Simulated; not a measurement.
# Bi2TeS2 (model structure): convergence and level of theory in optics, part 2 of 2

How far do the settings move the optical read-outs of Bi2TeS2 (model structure)? The structure is a model built here, which may or may not match a known phase.

DFT, PBE, plane-wave PAW, default files, scalar-relativistic, independent-particle optical response without local fields.

So far. Step 4 (Spin-orbit coupling): The static polarisability goes from 15.2 to 26.9 Å, the least direct gap goes from 1.23 to 0.198 eV, the onset goes from 1.23 to 0.198 eV and the strongest peak, at 2.02 eV before, now lies at 3.41 eV, at 11 times the base run's time. Step 5 (Scissors of 0.5 eV): The static polarisability goes from 15.2 to 12.6 Å, the least direct gap goes from 1.23 to 1.73 eV, the onset goes from 1.23 to 1.73 eV and the strongest peak goes from 2.02 to 2.52 eV, at about the same cost.

### 7. Biaxial strain, x -4.0 %, y -4.0 %

Deforming the cell changes overlaps and with them gaps and oscillator strengths.

input.yaml reads:

```yaml
crystal:
  lattice:
    - [4.0236600473, -2.9e-09, 0.0]
    - [2.0118300262, 3.4845918157, 0.0]
    - [0.0, 0.0, 22.06]
  atoms:
    - { symbol: Bi, position: [0.3333333333, 0.3333333333, 0.4011862386] }
    - { symbol: Bi, position: [0.6666666667, 0.6666666667, 0.5988137614] }
    - { symbol: Te, position: [0.0, 0.0, 0.5] }
    - { symbol: S, position: [0.3333333333, 0.3333333333, 0.6599181529] }
    - { symbol: S, position: [0.6666666667, 0.6666666667, 0.3400818471] }
kpoints:
  mp_grid: { grid: [8, 8, 1] }
scf:
  occupations: { method: fixed }
hamiltonian:
  xc: pbe
  pseudopotentials: { kind: paw }
output:
  optics:
    e_range: [0, 12]
    de: 0.05
    sigma: 0.15
    nscf_kmesh: { grid: [12, 12, 1] }
    bands: { spectra_wanted_up_to: 12 }
```

Run with:

```
> dft run input.yaml --threads 4 --pin off --max-ram 8192MiB --backend cpu --events-out ev --progress --plain --runs-dir out
```

Numbers of over 12 decimals in the logs are rounded to 6 here.

The program printed:

```text
[...]
Crystal: 5 atoms, lattice volume = 309.299 Å³
Basis set: ecut = 420 eV, 6037 PW (Γ)
Bands: 35, of which v1, the nominal top of the filled ones, is band 29 counted from 1 (28 counted from 0)
[...]
k-points: 10 of 64
[...]
SCF 1 converged in 11 iterations: F = -33578.261914 eV  dr2 = 7.40e-12
[...]
SCF converged after 11 iterations
Free energy (F): -33578.261914 eV
[...]
Fermi energy:    0.577964 eV
[...]
(head of the table of spectra)
# eps_inf(xx yy zz) = 9.497017 9.497017 7.715305
# eps_inf_bands = all
# eps_inf_summed_bands(xx yy zz) = 9.438793 9.438793 7.657301
# eps_inf_completed(xx yy zz) = 9.497017 9.497017 7.715305
# k_sum = mesh_cells
# eps2_relative_error = 0.0004
# eps_inf_relative_error = 0.0037
# f_sum_n_eff(xx yy zz) = 33.469350 33.469350 33.451467 of n_electrons = 58.000000
# f_sum_n_eff_momentum_only(xx yy zz) = 28.738902 28.738902 28.802216
# n_bands = 81
# n_bands_set_by = photon_energy
# valid_up_to_ev = 17.463403
# evaluated_top_ev = 55.700000
# all_electron_strengths = true
# band_completion = completed
# lanczos_steps = 9
# wanted_up_to_ev = 12.000000
# change_inside_cells = 0.0004 (estimated)
```

It took 28 s on 4 threads of Intel Xeon Platinum 8488C (Sapphire Rapids), shared host; peak memory 1.4 GiB; 1.7 min of CPU time.

Read-outs, printed or worked out from the files:

| Quantity | Value |
| --- | --- |
| static polarisability along x | 14.92 Å |
| onset (0.5 % absorbance, or the direct gap if higher) | 1.313 eV |
| strongest absorbance peak | 2.073 eV |
| peak absorbance | 29.44 % |
| least direct gap on the mesh | 1.313 eV |
| bands summed | 81 |
| spectra valid up to | 17.46 eV |
| program's estimate of the k-sum error in Im epsilon | 0.04 % |
| electrons in the f-sum | 33.47 |

The atoms keep their fractional positions in the strained cell; they aren't relaxed.

The absorbance of the free sheet has structure finer than the step of the table below, so its rows give means over 0.25 eV, whole bins alone (the curve runs from 0 to 12 eV). Peaks (eV: height): base run 2.000: 29.0, 2.750: 29.1, 7.400: 15.2; biaxial strain, x -4.0 %, y -4.0 % 2.050: 29.3, 2.900: 29.3, 4.050: 23.2, 4.900: 19.4, 7.450: 16.0.

The runs together. Absorbance of the free sheet against photon energy; means over each step:

| photon energy (eV) | base run (%) | biaxial strain, x -4.0 %, y -4.0 % (%) |
| --- | --- | --- |
| 0.75 | 1.4e-4 | 0 |
| 1.00 | 0.0979 | 0.0190 |
| 1.25 | 2.43 | 1.15 |
| 1.50 | 10.2 | 7.63 |
| 1.75 | 16.6 | 13.9 |
| 2.00 | 27.4 | 26.2 |
| 2.25 | 23.4 | 24.6 |
| 2.50 | 24.1 | 23.1 |
| 2.75 | 28.4 | 27.6 |
| 3.00 | 25.0 | 27.3 |
| 3.25 | 22.4 | 20.8 |
| 3.50 | 20.8 | 19.5 |
| 3.75 | 21.1 | 19.4 |
| 4.00 | 12.4 | 21.6 |
| 4.25 | 11.1 | 17.1 |
| 4.50 | 11.9 | 13.2 |
| 4.75 | 10.3 | 17.3 |
| 5.00 | 11.9 | 18.5 |
| 5.25 | 11.7 | 15.9 |
| 5.50 | 11.1 | 15.6 |
| 5.75 | 11.8 | 14.1 |
| 6.00 | 12.5 | 12.5 |
| 6.25 | 10.5 | 11.8 |
| 6.50 | 8.63 | 12.8 |
| 6.75 | 9.09 | 11.8 |
| 7.00 | 11.3 | 11.4 |
| 7.25 | 14.1 | 13.9 |
| 7.50 | 14.9 | 15.7 |
| 7.75 | 13.1 | 14.4 |
| 8.00 | 11.1 | 12.3 |
| 8.25 | 9.32 | 10.4 |
| 8.50 | 10.0 | 9.81 |
| 8.75 | 9.34 | 9.95 |
| 9.00 | 8.57 | 9.79 |
| 9.25 | 8.09 | 8.61 |
| 9.50 | 7.61 | 8.16 |
| 9.75 | 7.38 | 8.20 |
| 10.00 | 8.20 | 7.61 |
| 10.25 | 8.52 | 8.11 |
| 10.50 | 8.71 | 8.79 |
| 10.75 | 9.06 | 8.89 |
| 11.00 | 9.18 | 8.51 |
| 11.25 | 8.45 | 8.17 |
| 11.50 | 6.87 | 7.84 |
| 11.75 | 5.53 | 7.31 |

The static polarisability goes from 15.2 to 14.9 Å, the least direct gap goes from 1.23 to 1.31 eV, the onset goes from 1.23 to 1.31 eV and the strongest peak goes from 2.02 to 2.07 eV, at about the same cost.

### 8. Coarser mesh, 6×6×1

The spectrum is a sum over the zone, so the mesh is the first thing to converge.

Edit input.yaml of step 7 so:

```diff
@@ -2,4 +2,4 @@
   lattice:
-    - [4.0236600473, -2.9e-09, 0.0]
-    - [2.0118300262, 3.4845918157, 0.0]
+    - [4.1913125493, -3.0e-09, 0.0]
+    - [2.0956562773, 3.6297831414, 0.0]
     - [0.0, 0.0, 22.06]
@@ -12,3 +12,3 @@
 kpoints:
-  mp_grid: { grid: [8, 8, 1] }
+  mp_grid: { grid: [7, 7, 1] }
 scf:
@@ -23,3 +23,3 @@
     sigma: 0.15
-    nscf_kmesh: { grid: [12, 12, 1] }
+    nscf_kmesh: { grid: [6, 6, 1] }
     bands: { spectra_wanted_up_to: 12 }
```

The program printed:

```text
[...]
Crystal: 5 atoms, lattice volume = 335.611 Å³
Basis set: ecut = 420 eV, 6487 PW (Γ)
Bands: 35, of which v1, the nominal top of the filled ones, is band 29 counted from 1 (28 counted from 0)
[...]
k-points: 8 of 49
[...]
SCF 1 converged in 10 iterations: F = -33578.476521 eV  dr2 = 5.56e-12
[...]
SCF converged after 10 iterations
Free energy (F): -33578.476521 eV
[...]
Fermi energy:    -0.232339 eV
[...]
(head of the table of spectra)
# eps_inf(xx yy zz) = 9.657564 9.657564 7.509397
# eps_inf_bands = all
# eps_inf_summed_bands(xx yy zz) = 9.602806 9.602806 7.454490
# eps_inf_completed(xx yy zz) = 9.657564 9.657564 7.509397
# k_sum = mesh_cells
# eps2_relative_error = 0.0015
# eps_inf_relative_error = 0.0037
# f_sum_n_eff(xx yy zz) = 33.167577 33.167577 33.085587 of n_electrons = 58.000000
# f_sum_n_eff_momentum_only(xx yy zz) = 28.576701 28.576701 28.625815
# n_bands = 83
# n_bands_set_by = photon_energy
# valid_up_to_ev = 17.238750
# evaluated_top_ev = 55.400000
# all_electron_strengths = true
# band_completion = completed
# lanczos_steps = 9
# wanted_up_to_ev = 12.000000
# change_inside_cells = 0.0006 (estimated)
```

Elapsed: 15 s, on 4 threads; peak memory 1.2 GiB; 54 s of CPU time.

This step gave:

```
static polarisability along x                         : 15.20 Å
onset (0.5 % absorbance, or the direct gap if higher) : 1.234 eV
strongest absorbance peak                             : 2.024 eV
peak absorbance                                       : 29.15 %
least direct gap on the mesh                          : 1.234 eV
bands summed                                          : 83
spectra valid up to                                   : 17.24 eV
program's estimate of the k-sum error in Im epsilon   : 0.15 %
electrons in the f-sum                                : 33.17
```

The absorbance of the free sheet has structure finer than the step of the table below, so its rows give means over 0.5 eV, whole bins alone (the curve runs from 0 to 12 eV). Peaks (eV: height): base run 2.00: 29.0, 2.75: 29.1, 7.40: 15.2; coarser mesh, 6×6×1 2.00: 29.0, 2.75: 29.1, 7.40: 15.2.

The runs together. Table of absorbance of the free sheet by photon energy; means over each step:

| photon energy (eV) | base run (%) | coarser mesh, 6×6×1 (%) |
| --- | --- | --- |
| 0.5 | 0 | 0 |
| 1.0 | 0.314 | 0.314 |
| 1.5 | 9.51 | 9.51 |
| 2.0 | 24.7 | 24.7 |
| 2.5 | 24.6 | 24.6 |
| 3.0 | 25.3 | 25.3 |
| 3.5 | 21.4 | 21.4 |
| 4.0 | 13.9 | 13.9 |
| 4.5 | 11.5 | 11.5 |
| 5.0 | 11.5 | 11.5 |
| 5.5 | 11.2 | 11.2 |
| 6.0 | 12.1 | 12.1 |
| 6.5 | 8.98 | 8.99 |
| 7.0 | 11.4 | 11.4 |
| 7.5 | 14.5 | 14.5 |
| 8.0 | 11.0 | 11.0 |
| 8.5 | 9.79 | 9.79 |
| 9.0 | 8.55 | 8.55 |
| 9.5 | 7.60 | 7.60 |
| 10.0 | 8.09 | 8.09 |
| 10.5 | 8.73 | 8.73 |
| 11.0 | 9.08 | 9.08 |
| 11.5 | 6.91 | 6.91 |

The static polarisability stays at 15.2 Å, the least direct gap stays at 1.23 eV, the onset stays at 1.23 eV and the strongest peak stays at 2.02 eV, in 45 % of the base run's time.

### 9. Runs side by side

Missteps, static runs and runs along another axis are left out of this table.

Times are for 4 threads of Intel Xeon Platinum 8488C (Sapphire Rapids), shared host. The series side by side:

| no. | run | static polarisability along x (Å) | onset (0.5 % absorbance, or the direct gap if higher) (eV) | strongest absorbance peak (eV) | time | memory (GiB) |
| --- | --- | --- | --- | --- | --- | --- |
| 1 | spectrum | 15.20 | 1.234 | 2.024 | 33 s | 1.3 |
| 2 | spin-orbit coupling | 26.88 | 0.1985 | 3.413 | 6.1 min | 3.0 |
| 3 | scissors of 0.5 eV | 12.65 | 1.734 | 2.522 | 29 s | 1.3 |
| 4 | biaxial strain, x -4.0 %, y -4.0 % | 14.92 | 1.313 | 2.073 | 28 s | 1.4 |
| 5 | coarser mesh, 6×6×1 | 15.20 | 1.234 | 2.024 | 15 s | 1.2 |

### 10. Summary of results

```
static polarisability along x                         : 15.2 Å
onset (0.5 % absorbance, or the direct gap if higher) : 1.23 eV
strongest absorbance peak                             : 2.02 eV
peak absorbance                                       : 29.1 %
```

In words: The static polarisability, missteps apart, moves most in “spin-orbit coupling” (+77 %), “scissors of 0.5 eV” (-17 %) and “biaxial strain, x -4.0 %, y -4.0 %” (-2 %). It changes by under 1 % in “coarser mesh, 6×6×1”. Lines 0.15 eV wide carry a tail of absorption under the direct gap, past the threshold already at 1.14 eV. Across the runs of step 9 the static polarisability along x runs from 12.6 Å (scissors of 0.5 eV) to 26.9 Å (spin-orbit coupling), while the wall time spans a factor of 24. Excitons and phonon-assisted transitions are missing, and so are local fields; PBE gaps are as a rule too small, which pulls the onset down and the polarisability up, while the missing spin-orbit coupling works the other way with such heavy atoms. In the base run ε includes the program's bounded estimate of what the bands above those summed add. Spin-orbit coupling is left out of the base run although heavy atoms are present. In the base run the cell is 22.1 Å high, and the in-plane polarisability is (ε − 1) times that height over 4π; a run in another cell uses its own height.

[Logs are printed without paths, hosts, clocks, repeated set-up lines and the standing remarks that a program may print on its own settings, such as how far it seeks lower states.]

[Hosts, paths, dates, database ids (printed as entryN), source tags and the programs' standing remarks are cut or masked in the printed files.]
